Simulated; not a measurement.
# AlPO4 (P3_121): P_Al, q = +2, part 2 of 2

How does the lattice of AlPO4 (P3_121) respond to P_Al at charge +2, and which states lie at the filling edge? The model is a cell of 72 host atoms with 1 Al taken out and 1 P put in.

Plane-wave PAW DFT, PBEsol; relaxation and single points of a defect supercell at fixed charge in a uniform background.

So far: Set-up; Relaxation, PBEsol.

### Step 3. Single point

Level of this step: plane-wave PAW DFT, PBEsol; single point of a charged defect supercell on the structure relaxed with PBEsol.

The relaxed structure is kept and the sampling changed to a 2×2×2 shifted mesh. This run also reports how far each state near the gap is spread.

The sampling is now a 2×2×2 shifted mesh.

qp2.point/input.yaml

```yaml
crystal:
  checkpoint: "../qp2.relax.run"
  host: checkpoint
total_charge: 2
basis:
  ecutwfc: 420
  xc_grid: 2
hamiltonian:
  xc: pbesol
kpoints:
  mp_grid: { grid: [2, 2, 2], shift: [0.5, 0.5, 0.5] }
scf:
  occupations: { method: fermi_dirac, width: 0.01 }
  max_iter: 100
output:
  forces: true
  eigenvalues: true
  charged_corrections:
    epsilon: [2.41, 2.41, 2.45]
    static_epsilon: 4.71
    defect_position: [0.733586, 0.5, 0.333333]
  eigenstates: { localisation: true }
  populations: true
  band_densities: [{ bands: [v1, v1] }, { bands: [c1, c1] }]
  write_density: true
  write_potential: true
  volumetric_format: npy
checkpoint:
  read: "../qp2.relax.run"
  write: "../qp2.point.run"
  compress: false
  write_wavefunctions: false
  write_every: 100000
```

The run is started by

```console
$ dft run input.yaml --threads 4 --pin off --max-ram 7536MiB --backend cpu --events-out ev --progress --plain --runs-dir out
```

Numbers of over 12 decimals in the logs are rounded to 6 here.

Log:

```text
[...]
crystal.checkpoint: the structure is that of <dir>, a `relax` run, at its step 7: its result, under pbesol at a charge of 2 e; 72 atoms read, 0 with a starting moment; crystal.structure_sha256 for this input is
[...]
Crystal: 72 atoms, lattice volume = 946.487 Å³
Basis set: ecut = 420 eV, 18493 PW (Γ), exchange–correlation on 144×144×150 points (8 copies of the dense FFT grid, shifted against one another)
Bands: 264, of which v1, the nominal top of the filled ones, is band 192 counted from 1 (191 counted from 0)
Symmetry: 1 space group operations
[...]
k-points: 4 of 8 (time reversal used)
[...]
SCF iter   5: F=-42386.028958 eV  HF=-42386.028958 eV  |F-HF|=1.19e-8  |Δ(HF+E_count)|=   8.47e-8  Δρ=2.16e-6  dr2=3.71e-8  ethr=2.60e-11  ⟨swp⟩=15.0  Hψ=7757  notcnv=0
SCF 1 converged in 5 iterations: F = -42386.028958 eV  dr2 = 3.71e-8
[...]
SCF converged after 5 iterations
Free energy (F): -42386.028958 eV
[...]
Internal energy: -42386.028958 eV  (E = F + TS)
E sigma→0 (E₀):  -42386.028958 eV
Fermi energy:    4.921113 eV
[...]
--- Forces (eV/Å), atoms counted from 1 ---
  atom   1  Al     0.00025574    -0.00635237     0.00074706
  atom   2  Al    -0.00049171    -0.00895840    -0.00822778
  [... 20 atoms left out ...]
  atom  23  P     -0.00797722    -0.00235955    -0.01408920
  [... 17 atoms left out ...]
  atom  41  P      0.00546931    -0.00448670    -0.00577693
  atom  42  P     -0.00644843    -0.00649913     0.01211858
  [... 1 atom left out ...]
  atom  44  O      0.00064535     0.00463728    -0.00071778
  [... 7 atoms left out ...]
  atom  52  O     -0.01101464     0.01855652     0.01030573
  [... 2 atoms left out ...]
  atom  55  P     -0.01888299    -0.00960648    -0.00458426
  [... 4 atoms left out ...]
  atom  60  P      0.00242199    -0.00275558     0.00259227
  [... 3 atoms left out ...]
  atom  64  O     -0.00323473    -0.00333255    -0.00045022
  atom  65  O      0.01528652    -0.00818226     0.00144925
  [... 1 atom left out ...]
  atom  67  O     -0.00323331     0.00559865     0.00503068
  [... 5 atoms left out ...]
  max |Σ_I F_I| component: 1.45e-4 eV/Å
--- Charged-cell corrections in eV (Makov–Payne, q = +2.000 e, ε = [2.410, 2.410, 2.450] of the electrons, 4.710 with the ions) ---
[...]
E_corr1          = +3.429954  (monopole, q²α_M/2ε̄L, of the cell on which ε is isotropic)
  F Makov-Payne    = n/a  (the rows are of the electrons' constant alone; dft place-levels tells what screens the charge)
[...]
--- Band table (eV) ---
[...]
[... further k-points left out ...]
--- Löwdin populations: 72 sites ---
  site symbol       q [e]
     0     Al      1.5814
     1     Al      1.5877
  [... 20 atoms left out ...]
    22      P      2.7609
  [... 17 atoms left out ...]
    40      P      2.7636
    41      P      2.7611
  [... 1 atom left out ...]
    43      O      6.6914
  [... 7 atoms left out ...]
    51      O      6.6930
  [... 2 atoms left out ...]
    54      P      2.7264
  [... 4 atoms left out ...]
    59      P      2.7638
  [... 3 atoms left out ...]
    63      O      6.7545
    64      O      6.6919
  [... 1 atom left out ...]
    66      O      6.6925
  [... 5 atoms left out ...]
  spilling = 0.014985 (of n_electrons = 384.000000)
--- Band densities, each state counted as filled ---
  window                                       electrons  max residual (eV)  cut levels
  bands: [v1, v1]                               2.000000             3.3e-9           0
  bands: [c1, c1]                               2.000000             1.2e-4           0
```

It took 53 s on 4 threads of Intel Xeon 6975P-C (Granite Rapids), shared host; peak memory 4.5 GiB; 3.3 min of CPU time.

Under PBEsol at a 2×2×2 shifted mesh the largest force component on this structure is 0.02 eV/Å.

States next to the filling edge at the first k-point, on the run's own zero (eigenstates.tsv). The participation number counts the atoms that a state is spread over, of 72; bands count from 0.

| spin | band | energy (eV) | occupation | participation | largest share on | share |
| --- | --- | --- | --- | --- | --- | --- |
| both | 186 | 2.048 | 2.00 | 18.5 | O33 | 0.10 |
| both | 187 | 2.070 | 2.00 | 20.3 | O71 | 0.10 |
| both | 188 | 2.111 | 2.00 | 24.7 | O14 | 0.08 |
| both | 189 | 2.124 | 2.00 | 27.5 | O17 | 0.07 |
| both | 190 | 2.190 | 2.00 | 30.3 | O16 | 0.07 |
| both | 191 | 2.213 | 2.00 | 24.0 | O17 | 0.09 |
| both | 192 | 7.845 | 0.00 | 15.8 | P55 | 0.17 |
| both | 193 | 8.471 | 0.00 | 24.6 | P55 | 0.12 |
| both | 194 | 8.723 | 0.00 | 32.2 | P55 | 0.10 |
| both | 195 | 8.965 | 0.00 | 17.2 | P55 | 0.17 |
| both | 196 | 9.233 | 0.00 | 39.9 | P55 | 0.09 |

Under PBEsol at the first k-point of a 2×2×2 shifted mesh, the highest filled state is spread over 24 of 72 atoms, and the lowest empty one, 5.63 eV above it, is spread over 16 of 72 atoms.

Löwdin populations of the atoms near the centre, and their excess over far atoms of the same element, which can also hold differences between inequivalent host sites (the log counts sites from 0):

| atom | distance from the centre (Å) | electrons | excess |
| --- | --- | --- | --- |
| P55 | 0.12 | 2.726 | -0.041 |
| O67 | 1.47 | 6.692 | -0.089 |
| O52 | 1.48 | 6.693 | -0.089 |
| O44 | 1.61 | 6.691 | -0.090 |
| O65 | 1.62 | 6.692 | -0.090 |
| P60 | 3.02 | 2.764 | -0.003 |
| P41 | 3.03 | 2.764 | -0.003 |
| P42 | 3.12 | 2.761 | -0.006 |

Smooth density of the highest filled band in the bc plane at fractional x = 0.734, through the centre, with atoms of Al and P and O within 0.45 Å of it.

Values in units of 1e-2 Å⁻³, 13 rows by 16 columns, each cell a mean:
```
0.0 0.2 0.3 0.0 0.0 0.4 3.0 1.5 0.1 0.2 0.2 0.0 0.0 0.2 1.3 0.8
0.0 0.4 1.5 0.3 0.0 0.0 0.3 0.2 0.0 0.3 2.9 0.8 0.0 0.1 0.3 0.1
0.0 0.0 0.3 0.1 0.0 0.0 0.0 0.0 0.0 0.1 0.5 0.2 0.0 0.0 0.0 0.0
0.1 0.1 0.0 0.0 0.0 0.0 0.0 0.0 0.2 0.1 0.0 0.0 0.0 0.0 0.0 0.0
0.1 0.0 0.0 0.0 0.0 0.0 0.0 0.0 0.1 0.0 0.0 0.0 0.0 0.0 0.0 0.0
0.0 0.0 0.0 0.0 0.0 0.0 0.0 0.0 0.0 0.0 0.0 0.0 0.0 0.0 0.0 0.0
0.0 0.0 0.0 0.0 0.0 0.0 0.0 0.0 0.0 0.0 0.0 0.0 0.0 0.0 0.0 0.0
0.0 0.0 0.1 0.0 0.0 0.0 0.0 0.0 0.0 0.0 0.0 0.0 0.0 0.2 0.3 0.0
0.0 0.0 0.0 0.0 0.0 0.0 0.0 0.0 0.0 0.0 0.0 0.0 0.0 0.0 0.0 0.0
0.0 0.0 0.0 0.0 0.0 0.0 0.0 0.0 0.0 0.0 0.0 0.0 0.0 0.0 0.0 0.0
0.0 0.0 0.0 0.0 0.0 0.0 0.0 0.0 0.0 0.0 0.0 0.0 0.0 0.0 0.0 0.0
0.0 0.0 0.0 0.0 0.0 0.0 0.0 0.0 0.0 0.0 0.0 0.0 0.1 0.1 0.0 0.0
0.0 0.0 0.0 0.0 0.0 0.1 0.3 0.2 0.0 0.0 0.0 0.0 0.0 0.0 0.1 0.1
```
Columns run along b (10.0 Å), rows up along c (11.0 Å). Atoms in or near the plane, at fractional coordinates: Al at (0.99, 0.33), Al at (0.26, 0.99), P at (0.00, 0.83), P at (0.26, 0.50), O at (0.12, 0.88), O at (0.14, 0.40), P at (0.50, 0.33), Al at (0.76, 0.00), P at (0.50, 0.83), P at (0.76, 0.50), O at (0.63, 0.88), O at (0.62, 0.39).

Smooth density of the lowest empty band in the bc plane at fractional x = 0.734, through the centre, with atoms of Al and P and O within 0.45 Å of it.

Ten steps, logarithmic in the rise over the least value, from '_' (0.00 Å⁻³) to '@' (0.31 Å⁻³), each cell a mean:
```
________________________________________________________
____________________________________..__________________
______....________________________..::__________________
____________________________________..__________________
________________________________________________________
________________________________________________________
________________________________________________________
________________________________________________________
________________________________________________________
____________________..__________________________________
________________::--::..________....::::..______________
....______..__::++++::__________..::==++==::..__________
....____..__..==++==::--::__..__..::--**##**--..::..__..
::..__::++==..----..++##==--==::**%%++==****::--==::__..
::....::++++........======**##==##@@##::----....--..__..
__..____....________..==**++++**==++++..__..____________
____..__________..::--++##****##**--____________________
________________....--==++******++--::..________________
__________________....::::::------::....________________
______________________................__________________
________________________________________________________
__________..____________________________________________
________......__________________________________________
________....____________________________________________
```
Columns run along b (10.0 Å), rows up along c (11.0 Å). Atoms in or near the plane, at fractional coordinates: Al at (0.99, 0.33), Al at (0.26, 0.99), P at (0.00, 0.83), P at (0.26, 0.50), O at (0.12, 0.88), O at (0.14, 0.40), P at (0.50, 0.33), Al at (0.76, 0.00), P at (0.50, 0.83), P at (0.76, 0.50), O at (0.63, 0.88), O at (0.62, 0.39).

Electrostatic potential energy in the bc plane at fractional x = 0.734, through the centre, with atoms of Al and P and O within 0.45 Å of it. With pseudopotentials it is smooth inside the atoms' cores, unlike the true potential.

Ten even steps from '0' (-53 eV) to '9' (10 eV), each cell a mean:
```
9999866767867999998667678789
8886566678745788854676787457
3552258899875324521489998653
0144479999973000444799999730
0168999999984001689999999730
4689999999997556899999999875
8999999999999999999999999999
9999999999999999999999999999
9999999999999999999999999999
9999998889999999999888899999
9999864358999999998633689999
9999730016899999987200279999
9998730026778999987300366799
8884235567556778633556764588
6763127898765224311588987776
7676579999862001445899999767
7678999999873002689999999767
6789999999987556899999999876
8999999999999889999999999998
9999999999999999999999999999
9999999999999999999999999999
9999998889999999999988899999
9999876678999999998766679999
9999866767999999998677768999
```
Columns run along b (10.0 Å; values clipped at the 3rd and 97th percentile), rows up along c (11.0 Å). Atoms in or near the plane, at fractional coordinates: Al at (0.99, 0.33), Al at (0.26, 0.99), P at (0.00, 0.83), P at (0.26, 0.50), O at (0.12, 0.88), O at (0.14, 0.40), P at (0.50, 0.33), Al at (0.76, 0.00), P at (0.50, 0.83), P at (0.76, 0.50), O at (0.63, 0.88), O at (0.62, 0.39).

### Step 4. Results

| Quantity | Value |
| --- | --- |
| charge | +2 |
| total moment | none, the run has no spin polarisation |
| energy gained in the first finished relaxation of this state as set up | 7.03 eV, from the randomly displaced start |
| largest displacement from the ideal sites | 0.30 Å |
| neighbours of P55 | O 1.54, O 1.54, O 1.54, O 1.55, P 3.07, P 3.07, P 3.07, P 3.07 Å |
| move of P55 off its site | 0.12 Å |
| highest filled state at the first k-point | spread over 24 of 72 atoms |
| lowest empty state at the first k-point | 5.63 eV above it, spread over 16 of 72 atoms |

**Reading.** At charge +2 the cell relaxes by 7.03 eV from its start (a figure that depends in part on that start) in its first finished relaxation; after the last one (PBEsol) atoms stand up to 0.30 Å from the ideal sites; at the first k-point the highest filled state is spread over 24 of 72 atoms and the lowest empty one lies 5.63 eV above it. The energy fell by 7.034 eV from the randomly displaced start; against the sites as typed, O62 ends farthest off, by 0.30 Å, once the mean shift is taken out. What this leaves open: PBEsol makes the gap too small and tends to spread out bound carriers.

[Logs are printed without paths, hosts, clocks, repeated set-up lines and the standing remarks that a program may print on its own settings, such as how far it seeks lower states.]

[Hosts, paths, dates, database ids (printed as entryN), source tags and the programs' standing remarks are cut or masked in the printed files.]

[A defect's name tells the site on which it was built; relaxed atoms can leave that site.]

[For some hosts the program warned that the k-mesh of the response run may be too coarse for force constants and the static dielectric constant; such warnings are not shown here.]
